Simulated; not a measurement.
# BP (F-43m):B_P, thermodynamic levels from a 54-atom cell

Aim: at which Fermi levels does B_P in BP (F-43m) change its charge? The model is a cell of 54 host atoms with 1 P taken out and 1 B put in.

Main program and level: unnamed code; place-levels on r2SCAN runs: charge-transition levels and formation energies with image-charge correction and potential alignment at the atomic sites; PAW set soft_1.

This is a report of a sequence of runs, with most program output left out.

In doubt: warnings of the run leave room for a lower electronic state (in some of the runs), so energies may not be the lowest and differences between runs may mislead.

**1. Starting point**

The cell holds 54 atoms: 28 B and 26 P. Its edges and angles: a = 9.623 Å, b = 9.623 Å, c = 9.623 Å, α = 60.0°, β = 60.0°, γ = 60.0°. It derives from BP (space group F-43m). Nearest the centre at fractional (0.250, 0.583, 0.583): B10 at 0.00 Å, B35 at 1.96 Å, B29 at 1.96 Å, B17 at 1.96 Å, B33 at 1.96 Å, P28 at 3.21 Å, P14 at 3.21 Å, P6 at 3.21 Å.

Coordinates:

```xyz
54
Lattice="0.0000 6.8046 6.8046 6.8046 0.0000 6.8046 6.8046 6.8046 0.0000" Properties=species:S:1:pos:R:3 pbc="T T T"
B     0.0000    0.0000    0.0000
P     3.4023    3.4023    3.4023
B     2.2682    2.2682    0.0000
P     5.6705    5.6705    3.4023
B     4.5364    4.5364    0.0000
P     7.9386    7.9386    3.4023
B     2.2682    0.0000    2.2682
P     5.6705    3.4023    5.6705
B     4.5364    2.2682    2.2682
B     7.9386    5.6705    5.6705
B     6.8046    4.5364    2.2682
P    10.2068    7.9386    5.6705
B     4.5364    0.0000    4.5364
P     7.9386    3.4023    7.9386
B     6.8046    2.2682    4.5364
P    10.2068    5.6705    7.9386
B     9.0727    4.5364    4.5364
P    12.4750    7.9386    7.9386
B     0.0000    2.2682    2.2682
P     3.4023    5.6705    5.6705
B     2.2682    4.5364    2.2682
P     5.6705    7.9386    5.6705
B     4.5364    6.8046    2.2682
P     7.9386   10.2068    5.6705
B     2.2682    2.2682    4.5364
P     5.6705    5.6705    7.9386
B     4.5364    4.5364    4.5364
P     7.9386    7.9386    7.9386
B     6.8046    6.8046    4.5364
P    10.2068   10.2068    7.9386
B     4.5364    2.2682    6.8046
P     7.9386    5.6705   10.2068
B     6.8046    4.5364    6.8046
P    10.2068    7.9386   10.2068
B     9.0727    6.8046    6.8046
P    12.4750   10.2068   10.2068
B     0.0000    4.5364    4.5364
P     3.4023    7.9386    7.9386
B     2.2682    6.8046    4.5364
P     5.6705   10.2068    7.9386
B     4.5364    9.0727    4.5364
P     7.9386   12.4750    7.9386
B     2.2682    4.5364    6.8046
P     5.6705    7.9386   10.2068
B     4.5364    6.8046    6.8046
P     7.9386   10.2068   10.2068
B     6.8046    9.0727    6.8046
P    10.2068   12.4750   10.2068
B     4.5364    4.5364    9.0727
P     7.9386    7.9386   12.4750
B     6.8046    6.8046    9.0727
P    10.2068   10.2068   12.4750
B     9.0727    9.0727    9.0727
P    12.4750   12.4750   12.4750
```

Known beforehand: the electronic dielectric constant, 9.31, and the static one, 9.42, computed on the host (DFPT, PBEsol, on the r2SCAN cell), and a cell off the functional's own equilibrium shifts the ionic part.

The cell's shortest repeat is 9.6 Å.

**2. Charge states**

A transition level is the Fermi level at which two charge states cost the same, so each charge needs its own total energy, at its own relaxed structure.

Random displacements of about 0.05 Å break the site symmetry at the start, so that the relaxation can reach a distorted minimum if there is one. Forces are taken on a 2×2×2 shifted mesh. The cell holds 2 electrons more than the neutral one, with a uniform background that keeps it neutral on the whole.

The sampling was tested on the host first: at the k-points planned (1x1x1 shifted 0.25 0.25 0.25) its energy lies 0.152 eV an atom from the dense-mesh value, so the final energies take a denser sampling.

One of the inputs; charge, spin and start change from state to state.

qm2.relax/input.yaml

```yaml
crystal:
  lattice:
    - [0.0, 2.26818541, 2.26818541]
    - [2.26818541, 0.0, 2.26818541]
    - [2.26818541, 2.26818541, 0.0]
  atoms:
    - { symbol: B, position: [0.0, 0.0, 0.0] }
    - { symbol: P, position: [0.75, 0.75, 0.75] }
  supercell: [3, 3, 3]
  defects: [{ substitution: { at: 9, symbol: B } }]
total_charge: -2
basis:
  ecutwfc: 500
  xc_grid: 2
hamiltonian:
  xc: r2scan
  pseudopotentials: { kind: paw, paw: { folder: soft_1 } }
kpoints:
  mp_grid: { grid: [2, 2, 2], shift: [0.5, 0.5, 0.5] }
scf:
  occupations: { method: fixed }
  max_iter: 100
output:
  forces: true
  charged_corrections: { epsilon: 9.31, static_epsilon: 9.42 }
relax:
  f_tol: 0.02
  max_steps: 80
  random_displacement: { amplitude: 0.05, seed: 2599 }
checkpoint:
  write: "../qm2.relax.run"
  compress: false
  write_wavefunctions: true
  write_every: 100000
```

Run with:

```bash
dft run input.yaml --threads 4 --pin off --max-ram 7536MiB --backend cpu --events-out ev --progress --plain --runs-dir out
```

The run of this state that the levels use, under r2SCAN:

qm2.point/input.yaml

```yaml
crystal:
  checkpoint: "../qm2.relax.run"
  host: checkpoint
total_charge: -2
basis:
  ecutwfc: 500
  xc_grid: 2
hamiltonian:
  xc: r2scan
  pseudopotentials: { kind: paw, paw: { folder: soft_1 } }
kpoints:
  mp_grid: { grid: [2, 2, 2], shift: [0.5, 0.5, 0.5] }
scf:
  occupations: { method: fixed }
  max_iter: 100
output:
  forces: true
  eigenvalues: true
  charged_corrections:
    epsilon: 9.31
    static_epsilon: 9.42
    defect_position: [0.25, 0.583333, 0.583333]
  eigenstates: { localisation: true }
  populations: true
checkpoint:
  read: "../qm2.relax.run"
  write: "../qm2.point.run"
  compress: false
  write_wavefunctions: false
  write_every: 100000
```

Relaxations under r2SCAN at a 2×2×2 shifted mesh; times on 4 threads of Arm Neoverse V2, shared host:

| charge | moment (μB) | occupations | outcome | steps | largest displacement against the far atoms (Å) | time |
| --- | --- | --- | --- | --- | --- | --- |
| −2 | 0 | fixed | converged | 6 | 0.15 | 2.1 min |
| −1 | 1 | fixed | converged | 11 | 0.14 | 9.8 min |
| 0 | 0 | fixed | converged | 10 | 0.16 | 3.2 min |
| +1 | 1 | fixed | converged | 17 | 0.12 | 14 min |
| +2 | 0 | fixed | converged | 7 | 0.12 | 2.3 min |
| 0 | 2 | fixed | converged | 5 | 0.12 | 4.9 min |
| +2 | 2 | fixed | converged | 15 | 0.31 | 12 min |

Single points under r2SCAN at a 2×2×2 shifted mesh; times on 4 threads of Arm Neoverse V2, shared host:

| charge | moment (μB) | occupations | outcome | time |
| --- | --- | --- | --- | --- |
| −2 | 0 | fixed | converged | 20 s |
| −1 | 1 | fixed | converged | 48 s |
| 0 | 0 | fixed | converged | 24 s |
| +1 | 1 | fixed | converged | 49 s |
| +2 | 0 | fixed | converged | 24 s |
| 0 | 2 | fixed | converged | 54 s |
| +2 | 2 | fixed | converged | 47 s |

Distances (Å) from B10 to the nearest atoms after relaxation with r2SCAN:

| charge | moment (μB) | 1. | 2. | 3. | 4. | 5. | 6. |
| --- | --- | --- | --- | --- | --- | --- | --- |
| −2 | 0 | B 1.82 | B 1.82 | B 1.82 | B 1.82 | P 3.17 | P 3.17 |
| −1 | 1 | B 1.77 | B 1.83 | B 1.83 | B 1.91 | P 3.12 | P 3.14 |
| 0 | 0 | B 1.74 | B 1.82 | B 1.82 | B 2.10 | P 3.04 | P 3.06 |
| 0 | 2 | B 1.84 | B 1.84 | B 1.84 | B 1.88 | P 3.16 | P 3.16 |
| +1 | 1 | B 1.82 | B 1.83 | B 1.84 | B 1.93 | P 3.13 | P 3.14 |
| +2 | 0 | B 1.83 | B 1.83 | B 1.83 | B 1.95 | P 3.13 | P 3.13 |
| +2 | 2 | B 1.77 | B 1.77 | B 1.77 | B 2.44 | P 2.93 | P 2.94 |

**3. Levels against the band edges, r2SCAN**

A charged cell interacts with its images and the background, and its potential has another zero than the host's. place-levels removes the first by a point-charge model, screened by the static dielectric constant since the ions have relaxed around the charge, and the second by comparing potentials at atoms far from the defect.

The host is a run of the defect-free crystal in the same cutoffs, grids and k-points, so that basis and sampling errors cancel in part in the differences. The host is run in a cell of 2 atoms on a matching mesh. Its band edges are searched through the zone by a band path, so the gap is smaller than, or equal to, that on the mesh. Chemical potentials are energies per atom of P (black phosphorus) and B (alpha-rhombohedral (B12)), run with the same functional and cutoff.

levels.point.yaml

```yaml
host:
  run: host.point.run
states: [qm2.point.run, qm1_M1.point.run, q0.point.run, qp1_M1.point.run, qp2.point.run, q0_M2.point.run, qp2_M2.point.run]
geometry_from:
  qm2.point.run: qm2.relax.run
  qm1_M1.point.run: qm1_M1.relax.run
  q0.point.run: q0.relax.run
  qp1_M1.point.run: qp1_M1.relax.run
  qp2.point.run: qp2.relax.run
  q0_M2.point.run: q0_M2.relax.run
  qp2_M2.point.run: qp2_M2.relax.run
  host.point.run: host.relax.run
chemical_potentials:
  P:
    energy: -759.166194
    dataset: "<sha256 of the dataset>"
  B:
    energy: -156.554104
    dataset: <sha256 of the dataset>
epsilon: 9.31
static_epsilon: 9.42
vertical:
  - { from: qm2.point.run, to: qm2.point_neutral.run }
  - { from: qm1_M1.point.run, to: qm1_M1.point_neutral.run }
  - { from: qp1_M1.point.run, to: qp1_M1.point_neutral.run }
  - { from: qp2_M2.point.run, to: qp2_M2.point_neutral.run }
```

Run with:

```bash
dft place-levels levels.point.yaml -- --threads 4 --pin off --max-ram 7536MiB
```

Wall time 0.53 s (4 threads of Arm Neoverse V2, shared host).

Under r2SCAN the gap is 1.41 eV, (+2/+1) -0.11 (outside the gap) (with band filling), (+1/0) -0.08 (outside the gap) (with band filling), (0/−1) 0.21, (−1/−2) 0.69 eV.

Levels between the charges placed, in eV above the valence top:

|  | gap (eV) | (+2/+1) | (+1/0) | (0/−1) | (−1/−2) |
| --- | --- | --- | --- | --- | --- |
| r2SCAN | 1.41 | -0.11 | -0.08 | 0.21 | 0.69 |

Corrections by state:

| charge | moment (μB) | image terms and alignment (eV) | band filling (eV) | ε used | over the lowest of its charge, as the program ranks them, band filling apart (eV) |
| --- | --- | --- | --- | --- | --- |
| +2 | 0.0 | -0.075 | -0.964 | 9.42 | 0.000 |
| +1 | 1.0 | -0.180 | -0.348 | 9.42 | 0.000 |
| 0 | 0.0 | 0.000 | - | - | 0.000 |
| −1 | 1.0 | 0.485 | - | 9.42 | 0.000 |
| −2 | 0.0 | 1.333 | - | 9.42 | 0.000 |
| +2 | 2.0 | 0.001 | - | 9.42 | 0.347 |
| 0 | 2.0 | 0.000 | - | - | 0.159 |

The charged structures listed were also run neutral, and place-levels reads from each pair, by the potential or the spins, how wide the charge is by which they differ; that can be the carrier of either run.

| charge | rms radius (Å) | spread where it is widest against the cell (Å) | wide from (Å) | reading |
| --- | --- | --- | --- | --- |
| +1 | 3.3 | 1.96 | 1.36 | wide |
| −1 | 3.8 | 2.27 | 1.36 | wide |
| −2 | 3.5 | 2.00 | 1.36 | wide |

The neutral runs of these pairs need not share the spin of the lowest neutral state, and very wide values only mean spread over the cell.

From the program's caveats on the states, each cut to its opening words:

- charge +2: how wide its charge is, is not read beside other atoms or cores, and a band state would take no correction
- charge +2: a band-filling correction moves a carrier to the host's band edge, which changes its energy by -0.964 eV
- charge +2: its alignment with the host at atomic sites is doubtful: the mean over the far sites moves by -0.1171 eV from their farther parts to their nearer, more than [...]
- charge +1 (1 μB), −2: it parts from the run at its places by a charge that spreads by about 2 Å along one vector (1.4 Å or more is wide), by its potential at epsilon 9.31, taken for [...]
- charge +1 (1 μB): a band-filling correction moves a carrier to the host's band edge, which changes its energy by -0.348 eV
- charge +1 (1 μB): its alignment with the host at atomic sites is doubtful: the mean over the far sites moves by -0.0932 eV from their farther parts to their nearer, more than [...]
- charge +1 (1 μB), 0, −1 (1 μB), +2 (2 μB): filled levels lie above empty ones at the fixed electron count
- charge +1 (1 μB), −1 (1 μB), +2 (2 μB), 0 (2 μB): flagged: stability check not made
- charge 0: its alignment with the host at atomic sites is doubtful: the mean over the far sites moves by -0.0536 eV from their farther parts to their nearer, more than [...]
- charge −1 (1 μB): it parts from the run at its places by a charge that spreads by about 2.3 Å along one vector (1.4 Å or more is wide), by its potential at epsilon 9.31, taken [...]
- charge −2: its alignment with the host at atomic sites is doubtful: the mean over the far sites moves by +0.1224 eV from their farther parts to their nearer, more than [...]
- charge +2 (2 μB): it parts from the run at its places by a charge that spreads by about 3.2 Å along one vector (1.4 Å or more is wide), by its potential at epsilon 9.31, taken [...]
- charge +2 (2 μB): its alignment with the host at atomic sites is doubtful: the mean over the far sites moves by -0.0534 eV from their farther parts to their nearer, more than [...]
- charge +2 (2 μB): its moments are held at its close (magnetization.spin_locking), by a field of 0.149 eV a Bohr magneton, and its energy and levels are of the state that this [...]

Chemical potentials of the elements' reference phases, run alike. Formation energies (elemental references), with the Fermi level at the valence top and at the conduction bottom (gap 1.41 eV):

| charge | at valence top (eV) | at conduction bottom (eV) | correction included (eV) |
| --- | --- | --- | --- |
| +2 | 3.77 | 6.58 | -1.04 |
| +1 | 3.65 | 5.06 | -0.53 |
| 0 | 3.57 | 3.57 | 0.00 |
| −1 | 3.78 | 2.38 | 0.49 |
| −2 | 4.48 | 1.67 | 1.33 |

Fermi level (eV), lowest formation energy (eV) and a bar from the least value:
```
     0.00       3.57 ##############################
     0.13       3.57 ##############################
     0.26       3.53 #############################
     0.38       3.40 ###########################
     0.51       3.27 #########################
     0.64       3.15 #######################
     0.77       2.94 ####################
     0.90       2.69 ################
     1.02       2.43 ############
     1.15       2.18 ########
     1.28       1.92 ####
     1.41       1.67
```

**4. Placing the levels, PBEsol**

PBEsol on the same structure is run to see how far the result rests on the functional, though not on the errors that semilocal functionals share.

qm2.pbesol/input.yaml

```yaml
crystal:
  checkpoint: "../qm2.relax.run"
  host: checkpoint
total_charge: -2
basis:
  ecutwfc: 420
  xc_grid: 2
hamiltonian:
  xc: pbesol
  pseudopotentials: { kind: paw, paw: { folder: soft_1 }, xc_functional: pbe }
kpoints:
  mp_grid: { grid: [2, 2, 2], shift: [0.5, 0.5, 0.5] }
scf:
  occupations: { method: fermi_dirac, width: 0.01 }
  max_iter: 100
output:
  forces: true
  eigenvalues: true
  charged_corrections:
    epsilon: 9.31
    static_epsilon: 9.42
    defect_position: [0.25, 0.583333, 0.583333]
checkpoint:
  write: "../qm2.pbesol.run"
  compress: false
  write_wavefunctions: false
  write_every: 100000
```

Elapsed: 20 s, on 4 threads; peak memory 2 GiB; 80 s of CPU time.

levels.pbesol.yaml

```yaml
host:
  run: host.pbesol.run
states: [qm2.pbesol.run, qm1_M1.pbesol.run, q0.pbesol.run, qp1_M1.pbesol.run, qp2.pbesol.run, q0_M2.pbesol.run, qp2_M2.pbesol.run]
geometry_from:
  qm2.pbesol.run: qm2.relax.run
  qm1_M1.pbesol.run: qm1_M1.relax.run
  q0.pbesol.run: q0.relax.run
  qp1_M1.pbesol.run: qp1_M1.relax.run
  qp2.pbesol.run: qp2.relax.run
  q0_M2.pbesol.run: q0_M2.relax.run
  qp2_M2.pbesol.run: qp2_M2.relax.run
  host.pbesol.run: host.relax.run
chemical_potentials:
  P:
    energy: -740.035429
    dataset: "<sha256 of the dataset>"
  B:
    energy: -152.669504
    dataset: <sha256 of the dataset>
```

Run with:

```bash
dft place-levels levels.pbesol.yaml -- --threads 4 --pin off --max-ram 7536MiB
```

The job ended after 0.32 s (4 threads).

Under PBEsol the gap is 1.13 eV, (+2/+1) -0.17 (outside the gap) (with band filling), (+1/0) -0.09 (outside the gap) (with band filling), (0/−1) 0.26, (−1/−2) 0.70 eV; the stage before (r2SCAN) gave a gap of 1.41 eV and levels within 0.06 eV of these.

**5. A changed set-up**

In this try the input is made faulty on purpose, to show what that does.

A choice is tested by changing it alone.

levels.try0.yaml is levels.point.yaml with these lines changed:

```diff
-static_epsilon: 9.42
+static_epsilon: 9.31
```

Run with:

```bash
dft place-levels levels.try0.yaml -- --threads 4 --pin off --max-ram 7536MiB
```

The job ended after 0.53 s (4 threads of Arm Neoverse V2, shared host).

The change: the electronic dielectric constant for relaxed ions.

Levels in eV above the valence top; the changed ones are not the defect's:

|  | gap (eV) | (+2/+1) | (+1/0) | (0/−1) | (−1/−2) |
| --- | --- | --- | --- | --- | --- |
| changed | 1.41 | -0.11 | -0.08 | 0.21 | 0.70 |
| as set up | 1.41 | -0.11 | -0.08 | 0.21 | 0.69 |

The largest shift is 0.01 eV, band-filling terms included.

**6. Side by side**

Levels between neighbouring charges, in eV above each run's own valence top:

|  | gap (eV) | (+2/+1) | (+1/0) | (0/−1) | (−1/−2) | CPU time a state at this stage (restarts are quicker than cold starts) |
| --- | --- | --- | --- | --- | --- | --- |
| r2SCAN, 2×2×2 shifted mesh | 1.41 | -0.11 | -0.08 | 0.21 | 0.69 | 2.5 min |
| PBEsol on r2SCAN structures, 2×2×2 shifted mesh | 1.13 | -0.17 | -0.09 | 0.26 | 0.70 | 2.6 min |

**7. Outcome**

```yaml
gap_of_the_host: 1.41 eV (r2SCAN)
level_plus_2_plus_1: 0.11 eV below the valence top (-0.73 eV above the valence top without the band-filling term)
level_plus_1_over_0: 0.08 eV below the valence top (-0.43 eV above the valence top without the band-filling term)
level_0_minus_1: 0.21 eV above the valence top
level_minus_1_minus_2: 0.69 eV above the valence top
lowest_of_the_charges_placed_just_above_the_valence_top_0p02_ev: 0
lowest_of_the_charges_placed_just_below_the_conduction_bottom_0p02_ev: −2
lowest_formation_energy_at_mid_gap_of_the_charges_run_elemental_references: 3.07 eV
```

**Reading.** Of the charges placed (−2, −1, 0, +1 and +2), the lowest changes at 0.21 eV (0/−1) and 0.69 eV (−1/−2) above the valence top, in a gap of 1.41 eV. (0/−1) and (−1/−2) lie nearer to a band edge than the share of the finite-size correction in them (0.49 and 0.85 eV), and that correction holds for a localised charge alone. Charges below −2 were not placed, so these runs say nothing of levels that involve them. States placed: +2 at 0 μB and 2 μB; +1 at 1 μB; 0 at 0 μB and 2 μB; −1 at 1 μB; −2 at 0 μB. Other spin states or structures, where not listed, weren't placed. The program finds carriers beyond a band edge of the host and adds a band-filling term at charge +1 (-0.35 eV) and +2 (-0.96 eV); steps to such a charge show no bound level, and a defect level inside a band would be read the same way. The program doubts the alignment of potentials for at least one state, a sign that the cell is small. Keep in mind: r2SCAN makes the gap too small and tends to spread out bound carriers.

[Logs are printed without paths, hosts, clocks, repeated set-up lines and the standing remarks that a program may print on its own settings, such as how far it seeks lower states.]

[Hosts, paths, dates, database ids (printed as entryN), source tags and the programs' standing remarks are cut or masked in the printed files.]

[Where a table of states has a column of steps, it counts the stored structures, which are thinned; the runs took as many ionic steps or more.]

[A defect's name tells the site on which it was built; relaxed atoms can leave that site.]

[For some hosts the program warned that the k-mesh of the response run may be too coarse for force constants and the static dielectric constant; such warnings are not shown here.]
